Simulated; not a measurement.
## BN (F-43m) under uniaxial strain along [001]

Wanted: the shifts of the zone-centre modes of BN (F-43m) with strain.

Program: an electronic-structure code. Level of theory: DFT PBE, scalar-relativistic, plane waves, PAW; PAW set soft_1. Results are calculated unless marked as measured.

## 1. The starting structure

Symmetry: F-43m, No. 216, cubic system. Conventional cell: a = 3.626 Å, b = 3.626 Å, c = 3.626 Å, α = 90.00°, β = 90.00°, γ = 90.00°. Nearest to B lie 4 N at 1.57 Å. Nearest to N lie 4 B at 1.57 Å. Farther neighbours and most contacts between anions are not listed.

Structure file:

```cif
data_structure
_symmetry_space_group_name_H-M 'F-43m'
_symmetry_Int_Tables_number 216
_cell_length_a 3.6260
_cell_length_b 3.6260
_cell_length_c 3.6260
_cell_angle_alpha 90.000
_cell_angle_beta 90.000
_cell_angle_gamma 90.000
_cell_volume 47.67
loop_
_atom_site_label
_atom_site_type_symbol
_atom_site_symmetry_multiplicity
_atom_site_Wyckoff_symbol
_atom_site_fract_x
_atom_site_fract_y
_atom_site_fract_z
_atom_site_occupancy
B1 B 4 a 0.00000 0.00000 0.00000 1
N1 N 4 d 0.25000 0.25000 0.75000 1
```

## 2. Relaxation

The cell and atoms are relaxed, since residual forces and stress would shift the frequencies.

Contents of input.yaml:

```yaml
crystal:
  lattice:
    - [0.0, 1.813001, 1.813001]
    - [1.813001, 0.0, 1.813001]
    - [1.813001, 1.813001, 0.0]
  atoms:
    - { symbol: B, position: [0.0, 0.0, 0.0] }
    - { symbol: "N", position: [0.25, 0.25, 0.25] }
kpoints:
  mp_grid: { grid: [12, 12, 12] }
hamiltonian:
  xc: pbe
  pseudopotentials: { kind: paw, paw: { folder: soft_1 } }
scf:
  occupations: { method: gaussian, width: 0.02 }
output:
  forces: true
  stress: true
  eigenvalues: true
relax:
  adjacent_minimum: "off"
  f_tol: 0.005
  max_steps: 80
  cell: { stress_tol: 0.05 }
```

Started as:

```bash
dft run input.yaml --threads 4 --pin off --max-ram 10240MiB --backend cpu --events-out ev --progress --plain --runs-dir out
```

Numbers of over 12 decimals in the logs are rounded to 6 here.

What it wrote:

```text
Engine: dft, x86_64-unknown-linux-gnu
Pseudopotentials: kind: paw
Pseudopotential: B, paw, valence charge 3, recommended cutoff 420 eV (normal), soft_1/B.paw
Pseudopotential: N, paw, valence charge 5, recommended cutoff 420 eV (normal), soft_1/N.paw
Functional definition: PBE
  parameter kappa = 0.804
  parameter beta = 0.066725
  exchange = pbe_x(kappa = kappa, mu = beta*pi^2/3)
  correlation = pbe_c(beta = beta)
Crystal: 2 atoms, lattice volume = 11.919 Å³
Basis set: ecut = 420 eV, 259 PW (Γ), exchange–correlation on 36×36×36 points (8 copies of the dense FFT grid, shifted against one another)
Bands: 8, of which v1, the nominal top of the filled ones, is band 4 counted from 1 (3 counted from 0)
Symmetry: 24 space group operations
Space group: F-43m (ITA 216), of the structure as read, at distance tolerance 2.3e-5 Å
k-points: 72 of 1728 (time reversal used)
Non-local potential: B, projectors of the file, l = 0: 2, l = 1: 2, l = 2: 1
Non-local potential: N, projectors of the file, l = 0: 2, l = 1: 2, l = 2: 1
PAW form: soft (Blöchl's): semilocal exchange-correlation on the pseudo side does not see the compensation charge
PAW one-centre angular grid: B, 110 points (default); XC on 64 Gauss nodes
PAW one-centre angular grid: N, 110 points (default); XC on 64 Gauss nodes
Initial density: superposition of atomic densities (chi_scale 0.1, normalization cell, long waves kept (reshape's long-wave potential 0.00 eV rms))
Initial wavefunctions: pseudopotential atomic-orbital guess
Functional: x = pbe(κ = 0.804, μ = 0.219515), c = pbe(β = 0.066725)
SCF iter   1: F=—  HF=-542.918902 eV  |F-HF|=—  |Δ(HF+E_count)|=         —  Δρ=1.43e-1  dr2=2.00e0  ethr=3.10e-3  ⟨swp⟩=4.6  Hψ=3690  notcnv=0
preconditioner: auto → none  [insulator: Δε(μ)=5.710 eV  Ē_g=20.190 eV  σ=0.020 eV  W_gap=1.00  n_scr=0 (ndim 8)  ℏωp=30.4 eV  f_vac=0.000  D(μ)=0.00/eV (n_scr^D=0)  ε∞_Penn≈3.3]
SCF iter   2: F=—  HF=-542.334845 eV  |F-HF|=—  |Δ(HF+E_count)|=   5.84e-1  Δρ=6.39e-2  dr2=2.66e-1  ethr=3.10e-3  ⟨swp⟩=2.0  Hψ=1710  notcnv=0
SCF iter   3: F=—  HF=-542.283183 eV  |F-HF|=—  |Δ(HF+E_count)|=   5.17e-2  Δρ=2.32e-2  dr2=3.82e-2  ethr=3.10e-3  ⟨swp⟩=3.0  Hψ=1069  notcnv=0
SCF iter   4: F=—  HF=-542.279910 eV  |F-HF|=—  |Δ(HF+E_count)|=   3.27e-3  Δρ=2.95e-3  dr2=3.70e-4  ethr=4.78e-4  ⟨swp⟩=3.0  Hψ=1152  notcnv=0
SCF iter   5: F=—  HF=-542.280051 eV  |F-HF|=—  |Δ(HF+E_count)|=   1.41e-4  Δρ=2.82e-4  dr2=4.61e-6  ethr=4.62e-6  ⟨swp⟩=3.0  Hψ=1075  notcnv=0
SCF iter   6: F=—  HF=-542.280051 eV  |F-HF|=—  |Δ(HF+E_count)|=   3.86e-7  Δρ=1.93e-5  dr2=1.10e-8  ethr=1.25e-9  ⟨swp⟩=4.1  Hψ=3309  notcnv=0
SCF iter   7: F=-542.280051 eV  HF=-542.280051 eV  |F-HF|=2.40e-10  |Δ(HF+E_count)|=   2.25e-8  Δρ=2.08e-6  dr2=4.49e-10  ethr=1.37e-10  ⟨swp⟩=1.2  Hψ=1735  notcnv=0
SCF 1 converged in 7 iterations: F = -542.280051 eV  dr2 = 4.49e-10
  greatest PAW one-centre occupation: 0.788 electrons in one spin orbital (limit 2), on the N atom at site 1 (counted from 0), in its partial waves of l = 0
relax step   1: F+E_penalty+E_count = -542.28005131 eV  Δ(F+E_penalty+E_count) = +0.000e0 eV  max|allowed force component| = 4.348e-16 eV/Å  Δτ_max = 0.0000 Å  P = -0.596 GPa  Ω = 11.919 Å³  (7 SCF iters, dr2 threshold 1.00e-7 eV, accepted)
Crystal: 2 atoms, lattice volume = 11.908 Å³
Initial density: handed on by an earlier stage of this run
Initial wavefunctions: those handed on with the density
iter 1 solved again at ethr=6.53e-8 eV; its pass at ethr=3.10e-3 eV (dr2=5.22e-6 eV) is discarded
SCF iter   1: F=—  HF=-542.280123 eV  |F-HF|=—  |Δ(HF+E_count)|=         —  Δρ=2.21e-4  dr2=5.08e-6  ethr=6.53e-8  ⟨swp⟩=1.0  Hψ=3975  notcnv=0
preconditioner: auto → none  [insulator: Δε(μ)=4.459 eV  Ē_g=19.892 eV  σ=0.020 eV  W_gap=1.00  n_scr=0 (ndim 8)  ℏωp=30.4 eV  f_vac=0.000  D(μ)=0.00/eV (n_scr^D=0)  ε∞_Penn≈3.3]
SCF iter   2: F=—  HF=-542.280122 eV  |F-HF|=—  |Δ(HF+E_count)|=   4.39e-7  Δρ=8.38e-5  dr2=6.50e-7  ethr=6.35e-8  ⟨swp⟩=2.4  Hψ=863  notcnv=0
SCF iter   3: F=-542.280122 eV  HF=-542.280122 eV  |F-HF|=1.82e-8  |Δ(HF+E_count)|=   1.15e-7  Δρ=2.90e-5  dr2=9.09e-8  ethr=2.50e-9  ⟨swp⟩=5.0  Hψ=2866  notcnv=0
SCF 2 converged in 3 iterations: F = -542.280122 eV  dr2 = 9.09e-8
relax step   2: F+E_penalty+E_count = -542.28012208 eV  Δ(F+E_penalty+E_count) = -7.077e-5 eV  max|allowed force component| = 1.872e-16 eV/Å  Δτ_max = 0.0000 Å  P = -0.252 GPa  Ω = 11.908 Å³  energy of the carried Pulay correction = +4.200e-5 eV  (3 SCF iters, dr2 threshold 2.00e-7 eV, accepted)
Crystal: 2 atoms, lattice volume = 11.900 Å³
iter 1 solved again at ethr=4.75e-8 eV; its pass at ethr=3.10e-3 eV (dr2=3.80e-6 eV) is discarded
SCF iter   1: F=—  HF=-542.280159 eV  |F-HF|=—  |Δ(HF+E_count)|=         —  Δρ=1.87e-4  dr2=3.71e-6  ethr=4.75e-8  ⟨swp⟩=1.0  Hψ=3972  notcnv=0
preconditioner: auto → none  [insulator: Δε(μ)=4.459 eV  Ē_g=19.902 eV  σ=0.020 eV  W_gap=1.00  n_scr=0 (ndim 8)  ℏωp=30.4 eV  f_vac=0.000  D(μ)=0.00/eV (n_scr^D=0)  ε∞_Penn≈3.3]
SCF iter   2: F=—  HF=-542.280159 eV  |F-HF|=—  |Δ(HF+E_count)|=   1.46e-8  Δρ=7.41e-5  dr2=4.98e-7  ethr=4.64e-8  ⟨swp⟩=2.2  Hψ=869  notcnv=0
SCF iter   3: F=-542.280159 eV  HF=-542.280159 eV  |F-HF|=1.32e-8  |Δ(HF+E_count)|=   6.66e-8  Δρ=2.56e-5  dr2=7.10e-8  ethr=1.99e-9  ⟨swp⟩=5.0  Hψ=2862  notcnv=0
SCF 3 converged in 3 iterations: F = -542.280159 eV  dr2 = 7.10e-8
relax step   3: F+E_penalty+E_count = -542.28015906 eV  Δ(F+E_penalty+E_count) = -3.698e-5 eV  max|allowed force component| = 1.525e-16 eV/Å  Δτ_max = 0.0000 Å  P = +0.002 GPa  Ω = 11.900 Å³  energy of the carried Pulay correction = +7.282e-5 eV  (3 SCF iters, dr2 threshold 1.59e-7 eV, accepted)
Initial wavefunctions: pseudopotential atomic-orbital guess (no wavefunctions were taken with the density)
iter 1 solved again at ethr=5.97e-9 eV; its pass at ethr=3.10e-3 eV (dr2=4.78e-7 eV) is discarded
SCF iter   1: F=—  HF=-542.280072 eV  |F-HF|=—  |Δ(HF+E_count)|=         —  Δρ=2.91e-5  dr2=7.03e-8  ethr=5.97e-9  ⟨swp⟩=3.0  Hψ=5473  notcnv=0
preconditioner: auto → none  [insulator: Δε(μ)=4.458 eV  Ē_g=19.902 eV  σ=0.020 eV  W_gap=1.00  n_scr=0 (ndim 8)  ℏωp=30.4 eV  f_vac=0.000  D(μ)=0.00/eV (n_scr^D=0)  ε∞_Penn≈3.3]
SCF iter   2: F=—  HF=-542.280073 eV  |F-HF|=—  |Δ(HF+E_count)|=   8.71e-7  Δρ=1.45e-5  dr2=1.25e-8  ethr=8.79e-10  ⟨swp⟩=2.0  Hψ=786  notcnv=0
SCF iter   3: F=—  HF=-542.280073 eV  |F-HF|=—  |Δ(HF+E_count)|=   4.29e-9  Δρ=5.15e-6  dr2=2.63e-9  ethr=1.57e-10  ⟨swp⟩=2.0  Hψ=848  notcnv=0
SCF iter   4: F=—  HF=-542.280073 eV  |F-HF|=—  |Δ(HF+E_count)|=  2.21e-10  Δρ=7.55e-7  dr2=2.06e-11  ethr=3.28e-11  ⟨swp⟩=2.3  Hψ=882  notcnv=0
SCF iter   5: F=-542.280073 eV  HF=-542.280073 eV  |F-HF|=4.55e-13  |Δ(HF+E_count)|=  2.93e-11  Δρ=6.66e-8  dr2=1.91e-13  ethr=1.00e-12  ⟨swp⟩=5.0  Hψ=1947  notcnv=0
SCF 4 converged in 5 iterations: F = -542.280073 eV  dr2 = 1.91e-13
relax step   4: F+E_penalty+E_count = -542.28007326 eV  Δ(F+E_penalty+E_count) = +8.581e-5 eV  max|allowed force component| = 1.434e-16 eV/Å  Δτ_max = 0.0000 Å  P = -0.009 GPa  Ω = 11.900 Å³  stress off target by 8.92e-3 GPa  SCF on the basis re-selected at this cell (its energy is not comparable with the rows above)  (5 SCF iters)
basis re-selected at this cell: Δ(F+E_penalty+E_count) = +8.581e-5 eV, ΔP = -0.011 GPa vs the last step (what re-selecting the basis moved, of the pressure what is left beyond the Pulay correction that the steps carried, after the strain that the cell walked since its last selection, with what the two solves' SCF thresholds leave and, on support functions, any second-order correction that the steps lacked; it is no m [...]
SCF converged after 5 iterations
Free energy (F): -542.280073 eV
Harris-Foulkes:  -542.280073 eV  (|F-HF|=4.55e-13)
Internal energy: -542.280073 eV  (E = F + TS)
E sigma→0 (E₀):  -542.280073 eV
Fermi energy:    13.277999 eV
--- Per-component energies (eV) ---
  E_band       = 25.697233
  E_kinetic    = 183.194976
  E_local      = -159.620885  (includes V_loc(G=0)·N_el)
  E_nonlocal   = 42.146191
  E_hartree    = 49.222986
  E_xc         = -93.114797
  E_vxc        = -115.141477  (∫ρ·V_xc dr)
  E_paw        = -206.623367  (= ΣΔE_a)
  E_vpaw       = -23.328534  (= ΣTr[D̂ρ^β])
  E_aug_tail   = 0.000993  (compensation charges beyond the density's cutoff)
  E_ewald      = -357.486172
  E_smearing   = -0.000000  (= −TS)
  E_closure    = -0.000000  (closes the sum)
  Σ components = -542.280073   (vs F -542.280073, Δ=0.00e0)
--- Forces (eV/Å), atoms counted from 1 ---
  atom   1  B      0.00000000    -0.00000000    -0.00000000
  atom   2  N     -0.00000000    -0.00000000    -0.00000000
  max |Σ_I F_I| component: 3.05e-16 eV/Å
--- Stress (GPa, compression-positive) ---
       -0.008918       0.000000       0.000000
        0.000000      -0.008918       0.000000
       -0.000000       0.000000      -0.008918
  P = ⅓ Tr σ = -0.0089 GPa (-0.089 kbar)
--- Band table (eV; the first three rows and the last of 72) ---
  k-point 0: bands = ["-9.0986", "11.0489", "11.0489", "11.0489", "19.8382", "19.8382", "19.8382", "21.2486"]
  k-point 1: bands = ["-8.9304", "10.1414", "10.8699", "10.8699", "20.0322", "20.1098", "20.1098", "21.8237"]
  k-point 2: bands = ["-8.4323", "8.0532", "10.4339", "10.4339", "20.3228", "20.7414", "20.7414", "23.1684"]
  k-point 71: bands = ["-3.2542", "3.4952", "4.1428", "4.5989", "20.6211", "24.2515", "25.5071", "25.5896"]
--- Relaxed structure (3 steps of the walk, 3 accepted, 1 SCFs on fresh bases) ---
  F+E_penalty+E_count = -542.28007326 eV   max|allowed force component| = 1.434e-16 eV/Å   (the final SCF, on the basis selected at the relaxed cell)
  cell:  # Å, volume = 11.8997 Å³
    - [0, 1.812043, 1.812043]
    - [1.812043, 0, 1.812043]
    - [1.812043, 1.812043, 0]
  atoms:
    - { symbol: B, position: [0, 0, 0] }
    - { symbol: N, position: [0.25, 0.25, 0.25] }
```

The job ended after 4.4 s (4 threads of Intel Xeon at 2.50GHz (Skylake/Cascade Lake), shared host; peak memory 0.31 GiB; 12 s of CPU time).

Little changed from the start: no atom moved by 0.005 Å and no cell edge by 0.1 %.

This step gave:

* pressure: -0.008918 GPa
* gap on the k-mesh: 4.458 eV
* volume per atom: 5.950 Å³

In this step the volume went from 5.96 to 5.95 Å³/atom.

## 3. Tight relaxation

Phonons need small forces and stress, so the relaxation is finished with tight tolerances on 12×12×12 k points.

input.yaml, the sections that differ from step 2:

```yaml
crystal:
  lattice:
    - [0.0, 1.8120428284, 1.8120428284]
    - [1.8120428284, 0.0, 1.8120428284]
    - [1.8120428284, 1.8120428284, 0.0]
  atoms:
    - { symbol: B, position: [0.0, 0.0, 0.0] }
    - { symbol: "N", position: [0.25, 0.25, 0.25] }
scf:
  occupations: { method: fixed }
relax:
  adjacent_minimum: "off"
  f_tol: 0.001
  max_steps: 60
  cell: { stress_tol: 0.01 }
# kpoints, hamiltonian, output: as in step 2
```

What it wrote:

```text
[...]
Crystal: 2 atoms, lattice volume = 11.900 Å³
Basis set: ecut = 420 eV, 259 PW (Γ), exchange–correlation on 36×36×36 points (8 copies of the dense FFT grid, shifted against one another)
Bands: 8, of which v1, the nominal top of the filled ones, is band 4 counted from 1 (3 counted from 0)
Symmetry: 24 space group operations
[...]
k-points: 72 of 1728 (time reversal used)
[...]
P = ⅓ Tr σ = -0.0089 GPa (-0.089 kbar)
--- Band table (eV; the first three rows and the last of 72) ---
[...]
--- Relaxed structure (1 steps of the walk, 1 accepted, 1 SCFs on fresh bases) ---
[...]
cell:  # Å, volume = 11.8997 Å³
    - [0.0, 1.8120428284, 1.8120428284]
    - [1.8120428284, 0.0, 1.8120428284]
    - [1.8120428284, 1.8120428284, 0.0]
  atoms:
    - { symbol: B, position: [0.0, 0.0, 0.0] }
    - { symbol: N, position: [0.25, 0.25, 0.25] }
[key lines of the parts left out:]
SCF converged after 4 iterations
Free energy (F): -542.280073 eV
Fermi energy:    11.048871 eV
```

Elapsed: 2.3 s, on 4 threads; peak memory 0.3 GiB.

Little changed from the start: no atom moved by 0.005 Å and no cell edge by 0.1 %.

Numbers from this step:

| Property | Result |
| --- | --- |
| pressure | -0.008915 GPa |

The forces vanish by symmetry and the pressure is -0.009 GPa, within the tolerances set. The cell now holds 5.95 Å³/atom.

## 4. Zone-centre response at rest

The modes at rest are the reference of the series, and the response to a field gives the dielectric tensor and the Born charges.

Changes to input.yaml since step 3:

```diff
@@ -16,9 +16,6 @@
 output:
-  forces: true
-  stress: true
   eigenvalues: true
-relax:
-  adjacent_minimum: "off"
-  f_tol: 0.001
-  max_steps: 60
-  cell: { stress_tol: 0.01 }
+phonons:
+  method: dfpt
+  dielectric: true
+  rigid_motions: translations
```

What it wrote:

```text
[...]
Crystal: 2 atoms, lattice volume = 11.900 Å³
Basis set: ecut = 420 eV, 259 PW (Γ), exchange–correlation on 36×36×36 points (8 copies of the dense FFT grid, shifted against one another)
Bands: 8, of which v1, the nominal top of the filled ones, is band 4 counted from 1 (3 counted from 0)
Symmetry: 24 space group operations
k-points: 280 of 1728 (irreducible under 4 space group operations, time reversal used)
[...]
SCF iter   1: F=—  HF=-542.921303 eV  |F-HF|=—  |Δ(HF+E_count)|=         —  Δρ=1.44e-1  dr2=2.00e0  ethr=3.10e-3  ⟨swp⟩=3.9  Hψ=12662  notcnv=0  defer=486
[...]
SCF iter   8: F=-542.280073 eV  HF=-542.280073 eV  |F-HF|=6.82e-13  |Δ(HF+E_count)|=  9.67e-11  Δρ=1.08e-7  dr2=7.57e-13  ethr=1.25e-12  ⟨swp⟩=6.5  Hψ=11438  notcnv=0
SCF 1 converged in 8 iterations: F = -542.280073 eV  dr2 = 7.57e-13
[...]
NSCF: frozen V_eff on 1 k-points
DFPT response loops at Γ: preconditioner auto → none (the input reference at scf.mixing.eps_inf says where Resta's filter doesn't serve); β = 0.50; Broyden in place of MSR1
SCF converged after 8 iterations
Free energy (F): -542.280073 eV
[...]
Internal energy: -542.280073 eV  (E = F + TS)
E sigma→0 (E₀):  -542.280073 eV
Fermi energy:    11.048870 eV
[...]
--- Band table (eV; the first three rows and the last of 280) ---
[...]
--- Phonons (Γ-DFPT): 2 representative perturbations + reference, on 280 of 1728 k-points (Σ response iterations 6) ---
  k mesh reduced under 4 symmetry operations, with k and −k counted as one. Each operation leaves every solved perturbation unchanged. A smaller set is not considered because the run solves the response to a homogeneous field
  ASR residual: 4.714e-5 → 0.000e0 eV/Å²; symmetrization residual: 4.594e-7 eV/Å²
  ASR residual per site (eV/Å²): 2.63e-7 4.71e-5
  Γ frequencies (cm⁻¹): 0.00 0.00 0.00 1025.29 1025.29 1025.29
  ε∞ (high-frequency dielectric tensor):
        4.615035     0.000000    -0.000000
       -0.000000     4.615035     0.000000
       -0.000000     0.000000     4.615035
  ε⁰ (static dielectric tensor: ions relaxed, cell fixed):
        6.976344    -0.000000     0.000000
       -0.000000     6.976344    -0.000000
        0.000000    -0.000000     6.976344
  ε⁰ − ε∞ (ionic part):
        2.361309    -0.000000     0.000000
       -0.000000     2.361309    -0.000000
        0.000000    -0.000000     2.361309
  softest optical mode at Γ: 1025.29 cm⁻¹; the repairs (sum rule, projections) moved no ω² at Γ by more than (0.99 cm⁻¹)²
  Born effective charges Z* (e; rows j = field, columns β = displacement):
    site 0:
         1.91378   -0.00000    0.00000
         0.00000    1.91378   -0.00000
         0.00000   -0.00000    1.91378
    site 1:
        -1.91378    0.00000   -0.00000
        -0.00000   -1.91378    0.00000
        -0.00000    0.00000   -1.91378
  Z* charge neutrality: 6.582e-8 e pre-enforcement
  k-mesh period / interband length: 30.8 Å / 1.30 Å = 23.62 at k = (0.0000, 0.0000, 0.0000), direct gap 8.789 eV — 14 or more, which is no proof of convergence
  optical modes at Γ without the LO–TO term, one row a degenerate level:
      ω (cm⁻¹)  modes    IR ((D/Å)²/amu)
       1025.29      3            41.5474
  optical modes at Γ + LO–TO along q̂ = [1.0000, 0.0000, 0.0000]:
      ω (cm⁻¹)  modes    IR ((D/Å)²/amu)
       1025.29      2            27.6983
       1260.59      1            13.8491
  optical modes at Γ + LO–TO along q̂ = [0.0000, 1.0000, 0.0000]:
      ω (cm⁻¹)  modes    IR ((D/Å)²/amu)
       1025.29      2            27.6983
       1260.59      1            13.8491
  optical modes at Γ + LO–TO along q̂ = [0.0000, 0.0000, 1.0000]:
      ω (cm⁻¹)  modes    IR ((D/Å)²/amu)
       1025.29      2            27.6983
       1260.59      1            13.8491
```

Wall time 9.5 s (4 threads); peak memory 0.4 GiB.

The column dr2 measures how far the density is from self-consistency, as an energy; F and HF (Harris–Foulkes) agree once it is small.

Numbers from this step:

* sum-rule residual before enforcement: 4.71e-5 eV/Å²
* miss of the charge sum rule: 6.58e-8 e
* point group: -43m
* highest optical mode at the zone centre (no LO-TO term): 1025 cm⁻¹
* lowest optical zone-centre mode: 1025 cm⁻¹
* mean high-frequency dielectric constant: 4.615
* largest Born charge (third of the trace): 1.914 e
* mean static dielectric constant: 6.976
* top of the zone-centre spectrum with the field: 1261 cm⁻¹

Without the LO-TO term. Patterns of degenerate modes are one choice out of their space. Modes at Γ, with each element's share of the kinetic energy:

```csv
mode,frequency (cm⁻¹),symmetry,B %,N %
1,0.0,acoustic,44,56
2,0.0,acoustic,44,56
3,0.0,acoustic,44,56
4,1025.3,T2,56,44
5,1025.3,T2,56,44
6,1025.3,T2,56,44
```

Displacements in mode 6 (1025.3 cm⁻¹), the largest set to 1:
```
B1   0.00  0.00  1.00
N2   0.00  0.00 -0.77
```

Optical modes at the zone centre, without and with the macroscopic field of the longitudinal modes; each column is sorted by frequency, so a row need not hold one and the same mode. Modes with and without the field, by row:

```csv
rank among optical modes,no field (cm⁻¹),"q along (1, 0, 0) (cm⁻¹)"
1,1025,1025
2,1025,1025
3,1025,1261
```

Born charge (rows field, columns displacement) (e), principal values of the symmetric part by kind of site:

```csv
atom,atoms with these values,low,middle,high,mean
B1,1,1.91,1.91,1.91,1.91
N2,1,-1.91,-1.91,-1.91,-1.91
```

In full for N2:

```
-1.91  0.00  0.00
 0.00 -1.91  0.00
 0.00  0.00 -1.91
```

High-frequency dielectric tensor:

```
4.62 0.00 0.00
0.00 4.62 0.00
0.00 0.00 4.62
```

Static dielectric tensor (ions relaxed, fixed cell):

```
6.98 0.00 0.00
0.00 6.98 0.00
0.00 0.00 6.98
```

Transverse modes. Infrared lines, with heights relative to the strongest:

```csv
position (cm⁻¹),label,relative intensity
1025,T2,100
```

Before it was imposed, the acoustic sum rule was missed by 4.7e-5 eV/Å² and the charge sum rule by 6.6e-8 e. Small misses are needed for a sound result but don't prove that mesh and cutoff are converged. The lowest optical mode is real, 1025 cm⁻¹.

(Part 1 of 2 ends here.)

[Logs are printed without paths, hosts, clocks, repeated set-up lines and the standing remarks that a program may print on its own settings, such as how far it seeks lower states.]

[Hosts, paths, dates, database ids (printed as entryN), source tags and the programs' standing remarks are cut or masked in the printed files.]
